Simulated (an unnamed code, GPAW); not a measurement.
# Energy-loss spectra of CdCl2 (model structure) at finite momentum

What would EELS show for CdCl2 (model structure) at finite q? The cell was made here by substitution or stacking, whether or not such a phase is known. The cell is first relaxed with the unnamed code.

Program: GPAW 26.7.0. Level of theory: DFT, PBE, plane-wave PAW (GPAW data sets), scalar-relativistic, RPA, finite momentum transfer. Results are calculated unless marked as measured.

Most raw output is cut from this account.

## Step 1: The structure

The cell holds 3 atoms: 1 Cd and 2 Cl. Its edges and angles: a = 3.617 Å, b = 3.617 Å, c = 29.498 Å, α = 90.0°, β = 90.0°, γ = 60.0°. All Br replaced by Cl in a single layer of CdBr2. Vacuum lies along c. The height across the vacuum is the one that the program set for its solve, not the one typed.

Structure file:

```cif
data_structure
_symmetry_space_group_name_H-M 'P 1'
_symmetry_Int_Tables_number 1
_cell_length_a 3.6167
_cell_length_b 3.6167
_cell_length_c 29.4982
_cell_angle_alpha 90.000
_cell_angle_beta 90.000
_cell_angle_gamma 60.000
_cell_volume 334.16
loop_
_atom_site_label
_atom_site_type_symbol
_atom_site_fract_x
_atom_site_fract_y
_atom_site_fract_z
_atom_site_occupancy
Cd1 Cd 0.66667 0.66667 0.32395 1
Cl2 Cl 0.00000 0.00000 0.37224 1
Cl3 Cl 0.33333 0.33333 0.27565 1
```

## Step 2: Relaxation

The structure was built or cut out here, so it is relaxed before any spectrum is computed.

This step: DFT, PBE, plane-wave PAW, default files, scalar-relativistic, relaxation (unnamed code).

input.yaml reads:

```yaml
crystal:
  lattice:
    - [3.6167187466, -2.9e-09, 0.0]
    - [1.8083593758, 3.1321703115, 0.0]
    - [0.0, 0.0, 19.11166667]
  atoms:
    - { symbol: Cd, position: [0.6666666667, 0.6666666667, 0.5] }
    - { symbol: Cl, position: [0.0, 0.0, 0.57453876] }
    - { symbol: Cl, position: [0.3333333333, 0.3333333333, 0.42546124] }
  periodic: [true, true, false]
kpoints:
  mp_grid: { grid: [7, 7, 1] }
scf:
  occupations: { method: fermi_dirac, width: 0.05 }
hamiltonian:
  xc: pbe
output:
  forces: true
  stress: true
relax:
  f_tol: 0.02
  max_steps: 50
  cell: {}
```

On the command line:

```
$ dft run input.yaml --threads 1 --pin off --max-ram 4096MiB --backend cpu --events-out ev --progress --plain --runs-dir out
```

Elapsed: 29 s, on 1 thread of Arm Neoverse V1, shared host; peak memory 0.49 GiB.

With the open boundary the program solves in a cell lengthened to 29.5 Å along the normal; volumes below are of that cell.

Step by step:

```tsv
step	energy less that of the first step (eV)	largest force component (eV/Å)	volume (Å³)
1	0.0000	1.2363	334.16
2	-0.3268	0.1726	359.16
3	-0.3768	0.0514	377.89
4	-0.3841	0.0001	388.40
5*	-0.3859	0.0003	388.40
6	-0.3859	0.0007	389.41
7*	-0.3860	0.0007	389.41
```

Relaxation steps marked * repeat the geometry before them on a plane-wave basis chosen anew for their cell, so energy and pressure can jump there.

The run keeps the 12 symmetry operations that it works with, so distortions that break them were not tested.

```tsv
cell as run	before	after	change
a (Å)	3.617	3.904	+8.0 %
b (Å)	3.617	3.904	+8.0 %
```

The atoms that moved most (Å, along periodic axes as changes of fractional coordinates times the final cell, across vacuum about the mean position):

```tsv
atom	dx	dy	dz	length
Cl2	0.000	0.000	0.012	0.012
Cl3	0.000	0.000	-0.012	0.012
```

Final coordinates:

```cif
data_structure
_symmetry_space_group_name_H-M 'P 1'
_symmetry_Int_Tables_number 1
_cell_length_a 3.9043
_cell_length_b 3.9043
_cell_length_c 29.4982
_cell_angle_alpha 90.000
_cell_angle_beta 90.000
_cell_angle_gamma 60.000
_cell_volume 389.41
loop_
_atom_site_label
_atom_site_type_symbol
_atom_site_fract_x
_atom_site_fract_y
_atom_site_fract_z
_atom_site_occupancy
Cd1 Cd 0.66667 0.66667 0.32395 1
Cl2 Cl 0.00000 0.00000 0.37265 1
Cl3 Cl 0.33333 0.33333 0.27524 1
```

The relaxation ends with a largest force component of 6.8e-4 eV/Å.

## Step 3: Ground state

First the ground state: is it a metal or has it a gap?

This step: DFT, PBE, plane-wave PAW (GPAW data sets), scalar-relativistic, ground state (GPAW 26.7.0).

The cell differs from the one that the last finished run ended in (c 29.498 → 19.112 Å).

gs.py reads:

```python
from ase import Atoms
from ase.dft.bandgap import bandgap
from gpaw import GPAW, PW, FermiDirac

atoms = Atoms(['Cd', 'Cl', 'Cl'],
              cell=[[3.904274087895, -0.000000003138, 0.000000000000],
                    [1.952137046665, 3.381200541886, 0.000000000000],
                    [0.000000000000, 0.000000000000, 19.111666670000]],
              scaled_positions=[[0.666666666667, 0.666666666667, 0.500000000000],
                                [1.000000000000, 0.000000000000, 0.575177668900],
                                [0.333333333333, 0.333333333333, 0.424822331100]],
              pbc=[True, True, False])
atoms.calc = GPAW(mode=PW(400), xc='PBE', kpts={'size': (7, 7, 1), 'gamma': True},
                  occupations=FermiDirac(0.05), maxiter=150, txt='gs.txt')
print('energy (eV)', atoms.get_potential_energy())
print('Fermi level (eV)', atoms.calc.get_fermi_level())
print('valence electrons', atoms.calc.get_number_of_electrons())
print('gap (eV)', bandgap(atoms.calc, output=None)[0])
print('direct gap (eV)', bandgap(atoms.calc, direct=True, output=None)[0])
atoms.calc.write('gs.gpw')
```

On the command line:

```
$ OMP_NUM_THREADS=1 python gs.py
```

This step gave:

```
energy                 : -7.689 eV
Fermi energy           : -3.045 eV
gap on the k-mesh      : 3.885 eV
direct gap on the mesh : 3.885 eV
electrons              : 26
```

There is a gap, 3.89 eV on this mesh (points off the mesh can give less).

## Step 4: Bands for the response

The response needs many more empty bands than the density does.

This step: DFT, PBE, plane-wave PAW (GPAW data sets), scalar-relativistic, bands at fixed density (GPAW 26.7.0).

nscf.py reads:

```python
from ase.dft.bandgap import bandgap
from gpaw import GPAW, FermiDirac

calc = GPAW('gs.gpw').fixed_density(kpts={'size': (24, 24, 1), 'gamma': True}, nbands=59, convergence={'bands': 53},
                                    occupations=FermiDirac(0.001), txt='nscf.txt')
print('gap (eV)', bandgap(calc, output=None)[0])
print('direct gap (eV)', bandgap(calc, direct=True, output=None)[0])
print('top band over the Fermi level (eV)', min(calc.get_eigenvalues(kpt=k)[52] for k in range(len(calc.get_ibz_k_points()))) - calc.get_fermi_level())
calc.write('full.gpw', mode='all')
```

On the command line:

```
$ OMP_NUM_THREADS=1 python nscf.py
```

## Step 5: Loss at finite momentum

At finite momentum transfer the loss function −Im 1/ε shows plasmons and single-particle transitions.

This step: DFT, PBE, plane-wave PAW (GPAW data sets), scalar-relativistic, RPA, finite momentum transfer (GPAW 26.7.0).

eels.py reads:

```python
import numpy as np
from gpaw.response.df import DielectricFunction

df = DielectricFunction('full.gpw', frequencies={'type': 'nonlinear', 'domega0': 0.03, 'omega2': 8},
                        ecut=80,
                        eta=0.1,
                        nbands=53,
                        truncation='2D',
                        txt='df.txt')
for i, q_c in enumerate([[0.0833333333, 0.0000000000, 0.0000000000], [0.2500000000, 0.0000000000, 0.0000000000], [0.5000000000, 0.0000000000, 0.0000000000]]):
    df.get_eels_spectrum(xc='RPA', q_c=np.array(q_c), filename=f'eels_{i}.csv')
```

On the command line:

```
$ OMP_NUM_THREADS=1 python eels.py
```

This step gave:

* centre of weight of the strongest loss peak in the window: 7.888 eV

The loss function −Im 1/ε(q,E) has structure finer than the step of the table below, so its rows give means over 0.5 eV, whole bins alone (the curve runs from 0 to 18.3 eV). Peaks (eV: height): q = 0.15 Å⁻¹ 7.67: 0.776, 11.71: 0.615, 13.34: 0.583, 16.13: 0.535; q = 0.46 Å⁻¹ 8.21: 0.213, 13.51: 0.334, 16.54: 0.346; q = 0.93 Å⁻¹ 5.97: 0.0850, 7.44: 0.0839, 12.75: 0.206.

The momentum lies along (0.87, -0.50, 0.00); shown as far as the bands summed reach, 18 eV; for a sheet the height is as the program scales it. Table of loss function −Im 1/ε(q,E) by energy loss; means over each step:

```tsv
energy loss (eV)	q = 0.15 Å⁻¹	q = 0.46 Å⁻¹	q = 0.93 Å⁻¹
0.5	4.1e-4	1.9e-4	1.0e-4
1.0	8.4e-4	3.8e-4	2.1e-4
1.5	0.00133	6.0e-4	3.2e-4
2.0	0.00191	8.5e-4	4.5e-4
2.5	0.00266	0.00116	6.1e-4
3.0	0.00376	0.00158	8.3e-4
3.5	0.00584	0.00226	0.00118
4.0	0.0152	0.00420	0.00276
4.5	0.0591	0.0155	0.00509
5.0	0.119	0.0329	0.0108
5.5	0.115	0.0808	0.0303
6.0	0.140	0.0670	0.0714
6.5	0.240	0.0722	0.0416
7.0	0.213	0.102	0.0319
7.5	0.532	0.130	0.0710
8.0	0.631	0.181	0.0548
8.5	0.437	0.194	0.0671
9.0	0.356	0.192	0.0672
9.5	0.351	0.160	0.0811
10.0	0.483	0.209	0.104
10.5	0.509	0.265	0.125
11.0	0.484	0.249	0.147
11.5	0.566	0.246	0.157
12.0	0.583	0.277	0.148
12.5	0.453	0.297	0.174
13.0	0.500	0.294	0.197
13.5	0.554	0.325	0.183
14.0	0.466	0.287	0.160
14.5	0.429	0.302	0.154
15.0	0.405	0.311	0.151
15.5	0.386	0.292	0.156
16.0	0.498	0.297	0.165
16.5	0.449	0.337	0.176
17.0	0.366	0.321	0.167
17.5	0.299	0.313	0.163
18.0	0.261	0.303	0.179
```

## Step 6: Outcome

| Quantity | Value |
| --- | --- |
| centre of weight of the strongest loss peak in the window (loss at finite momentum, q = 0.15 per Å) | 7.89 eV |

**Reading.** At q = 0.15 Å⁻¹ the loss function has distinct maxima near 7.7 eV, 10.1 eV, 11.7 eV and 13.3 eV. Heights and fine structure depend on the k-mesh and the broadening typed. The window ends at 18 eV, and stronger loss can lie above it. Excitons are missing, and the PBE gap sets the onset of loss too low as a rule.

[Machine, clock and banner lines and Python warnings are left out of the logs.]

[Logs are printed without paths, hosts, clocks, repeated set-up lines and the standing remarks that a program may print on its own settings, such as how far it seeks lower states.]

[Hosts, paths, dates, database ids (printed as entryN), source tags and the programs' standing remarks are cut or masked in the printed files.]
